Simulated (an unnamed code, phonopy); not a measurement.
# TlBr (Fm-3m): a volume series of phonon spectra, part 5 of 5

Which modes of TlBr drive its thermal expansion? The starting cell is a computed one from a database.

unnamed code; DFT LDA, scalar-relativistic, plane waves, PAW.

So far. Step 14 (Lattice dynamics at this volume, V/V0 0.97): No mode is imaginary beyond numerical noise at the solved wavevectors. The highest zone-centre mode (no LO–TO term) moved by +10.1 % for a volume change of -3.0 %. Step 15 (A cell at another volume, V/V0 1.05): The run ends at a pressure of -1.14 GPa.

### Step 16. Phonons, V/V0 1.05 (continued)

LO-TO term included. The phonon branches at the labelled points (cm⁻¹):

```tsv
point	branch 1	branch 2	branch 3	branch 4	branch 5	branch 6
Γ	0	0	0	56	56	108
halfway	15	15	49	57	57	90
X	20	20	29	50	54	54
halfway	24	28	31	51	57	64
U	31	31	42	54	65	79
jump to K	31	31	42	54	65	79
halfway	19	30	48	60	73	100
Γ	0	0	0	56	56	108
halfway	26	26	41	68	68	105
L	34	34	64	77	77	98
halfway	33	34	51	70	70	90
W	27	27	45	54	54	83
halfway	23	31	35	52	56	71
X	20	20	29	50	54	54
```

The phonon branches as a text plot (rows in cm⁻¹):

```
    105 |****                    *************
    101 |                       *             **
     96 |    **                *                *****
     92 |      *             **                      **
     87 |                   *                          **
     83 |                  *                             ***
     78 |       *         *                     ****        *
     74 |                *  *****             **    **       *
     69 |        *      *  *     *          **        *
     65 |              * **       **       *     **    *      *
     60 |   *     **    *      ******    **     *  *    *
     56 |*** ***********   *****     ****      *    **   ********
     52 |       *   ********                  *       *    ******
     47 |      * *              *            *         **
     43 |    **   **      *      *          *            ****
     38 |                *                                   *
     34 |   *       *   ********  **       *   **********
     29 |            ********   **           **         ** ******
     25 |  *           *     **   ***     * *             **** *
     20 |        ******        **         **                  ***
     16 |    ****                ****    *
     11 | ***                       **  **
      7 | *                          *  *
      2 |*                            **
         Γ           X  U|K            Γ         L        W     X
```

No mode is imaginary beyond numerical noise at the solved wavevectors. The highest zone-centre mode (no LO–TO term) moved by -16.7 % for a volume change of +5.0 %.

### Step 17. How the modes move with volume

This step: DFT LDA, scalar-relativistic, plane waves, PAW (phonopy 4.10.0).

This step gave:

| Quantity | Value |
| --- | --- |
| share of modes with a negative Grüneisen parameter | 0.168 |

Mean Grüneisen, by row:

```tsv
T (K)	heat-capacity-weighted mean	root mean square
50	1.182	2.766
100	1.357	2.725
200	1.401	2.713
300	1.409	2.71
500	1.413	2.709
800	1.414	2.709
```

Table of mean mode Grueneisen parameter by wavenumber:

```tsv
wavenumber (cm⁻¹)	mean mode Grueneisen parameter
1.9	-
5.7	-1.25
9.5	-0.371
13.3	-3.46
17.2	-3.37
21.0	-2.9
24.8	-2.58
28.6	-0.618
32.4	0.786
36.2	1.86
40.0	2.35
43.9	0.658
47.7	1.74
51.5	1.55
55.3	1.63
59.1	1.61
62.9	1.66
66.7	3.7
70.5	3.47
74.4	3.13
78.2	2.81
82.0	2.53
85.8	2.31
89.6	2.07
93.4	1.87
97.2	1.74
101.1	1.57
104.9	1.46
108.7	1.41
112.5	1.33
```

Volume series, by row:

```tsv
V/V0	V (Å³/atom)	pressure (GPa)	E - E0 (meV/atom)	gap (eV)	zero-point energy (meV/atom)	lowest on the path (cm⁻¹)	highest at Gamma without the LO-TO term (cm⁻¹)
0.97	32.11	0.856	2.544	1.353	11.71	0	74.34
0.985	32.6	0.404	0.605	1.423	11.38	0	70.92
1	33.1	-0.009	0	1.49	11.05	0	67.52
1.015	33.6	-0.386	0.622	1.554	10.72	0	64.13
1.03	34.09	-0.731	2.355	1.615	10.39	0	60.75
1.05	34.76	-1.145	6.247	1.693	9.951	0	56.23
```

The optical frequency at Gamma without the LO-TO term, mode 4 by V/V0:

```tsv
V/V0	optical frequency at Gamma without the LO-TO term, mode 4 (cm⁻¹)
0.9700	74.3
0.9850	70.9
1.0000	67.5
1.0150	64.1
1.0300	60.8
1.0500	56.2
```

Grüneisen at points, by row:

```tsv
point	branch	frequency (cm⁻¹)	mode Grüneisen parameter
Γ	4	67.5	3.35
Γ	6	114.4	1.24
X	1	14.1	-10.55
X	3	20.3	-12.62
X	4	64.2	4.33
X	5	67.1	3.77
U	1	25.8	-5.6
U	2	32.7	1.21
U	3	43.6	0.74
U	4	67.3	4.05
U	5	75.3	2.92
U	6	88.5	2.31
K	1	25.8	-5.6
K	2	32.7	1.21
K	3	43.6	0.74
K	4	67.3	4.05
K	5	75.3	2.92
K	6	88.5	2.31
L	1	39.2	2.9
L	3	68.1	1.4
L	4	86.8	2.25
L	6	105	1.49
W	1	20.2	-8.49
W	3	49.6	2.1
W	4	67.2	3.96
W	6	91.4	1.92
```

### Step 18. Free-energy fit

This step gave:

| Property | Result |
| --- | --- |
| volume expansion coefficient at 300 K | 107.6 1e-6/K |
| isothermal bulk modulus at 300 K | 19.53 GPa |
| C_P at 300 K | 26.18 J/mol-atom/K |
| Grüneisen parameter at 300 K | 1.736 |

The energy (each curve on its own zero) by volume; values in meV/atom:

```tsv
volume (Å³/atom)	static	F at 0 K	F at 300 K	F at 600 K
32.11	2.54	3.39	6.64	10.7
32.60	0.61	1.12	3.43	6.21
33.10	0	0.18	1.27	2.53
33.60	0.62	0.48	0.13	-0.34
34.09	2.35	1.88	-0.08	-2.46
34.76	6.25	5.33	0.98	-4.22
```

Phonopy-qha, vinet fit of F(V) at each temperature; no electronic free energy. Qha vinet, by row:

```tsv
T (K)	fitted volume (Å³/atom)	alpha_V (1e-6/K)	B_T (GPa)	C_P (J/mol-atom/K)	Grueneisen
75	33.3	62	24.47	22.46	1.375
100	33.36	70.68	23.89	23.7	1.456
125	33.42	76.58	23.31	24.34	1.505
150	33.49	81.42	22.74	24.74	1.543
175	33.56	85.84	22.18	25.04	1.577
200	33.63	90.1	21.63	25.29	1.609
225	33.71	94.35	21.09	25.52	1.641
250	33.79	98.66	20.56	25.73	1.672
275	33.87	103.1	20.04	25.95	1.704
300	33.96	107.6	19.53	26.18	1.736
325	34.06	112.2	19.04	26.41	1.768
350	34.15	117	18.56	26.66	1.8
375	34.26	121.9	18.1	26.93	1.833
400	34.36	126.9	17.65	27.21	1.866
```

The volume expansion coefficient, phonopy-qha, Vinet by temperature:

```tsv
temperature (K)	volume expansion coefficient, phonopy-qha, Vinet (1e-6/K)
75	62
100	70.7
125	76.6
150	81.4
175	85.8
200	90.1
225	94.3
250	98.7
275	103
300	108
325	112
350	117
375	122
400	127
```

The fit gives a volume expansion of 108 × 10⁻⁶/K at 300 K.

### Step 19. Results

```json
{"volume expansion coefficient at 300 K": "107.6 1e-6/K", "isothermal bulk modulus at 300 K": "19.53 GPa", "C_P at 300 K": "26.18 J/mol-atom/K", "Grüneisen parameter at 300 K": "1.736", "mean mode Grüneisen parameter at 300 K": "1.41"}
```

What this shows: Near room temperature TlBr expands by 108 × 10⁻⁶/K in volume by LDA, with C_P = 26.2 J/(mol K) per mole of atoms and B_T = 19.5 GPa. The table stops at 400 K because beyond it the fitted volume comes within 1 % of the largest computed cell, where the fit loses its support. C_P at room temperature is 105 % of the classical 3R an atom. The heat-capacity-weighted Grüneisen parameter goes from 1.18 at 50 K to 1.41 at 800 K; 17 % of the modes stiffen on expansion. Weighting γ by the density of states and each mode's heat capacity at 300 K, the lowest third of the frequency range (cuts at 40 and 80 cm⁻¹) pulls the cell inward, while the rest pushes it outward. Among the labelled points γ is largest for branch 4 at X (64.2 cm⁻¹, 4.3) and most negative for branch 3 at X (20.3 cm⁻¹, -13). The PAW files were made for PBE and are used here under another functional, for which the program regenerates the frozen cores.

Measured cost of this study's runs, whether or not they are used above (unnamed code, LDA, TlBr, 2 atoms, cutoff 420 eV), all on 2 threads of Arm Neoverse V1, shared host:

| run | k-mesh | q-mesh | runs | wall time |
| --- | --- | --- | --- | --- |
| SCF | 6×6×6 | – | 1 | 1.2 s |
| cell relaxation | 8×8×8 | – | 3 | 2 to 5.5 s each |
| DFPT phonons | 8×8×8 | 4×4×4 | 6 | 3.3 to 3.7 min each |
| SCF | 8×8×8 | – | 5 | 0.87 to 0.98 s each |

[Logs are printed without paths, hosts, clocks, repeated set-up lines and the standing remarks that a program may print on its own settings, such as how far it seeks lower states.]

[Hosts, paths, dates, database ids (printed as entryN), source tags and the programs' standing remarks are cut or masked in the printed files.]

[A step with changed settings may run another functional than the one named; its input shows which.]

[Of the runs on displaced cells, only some may be shown.]
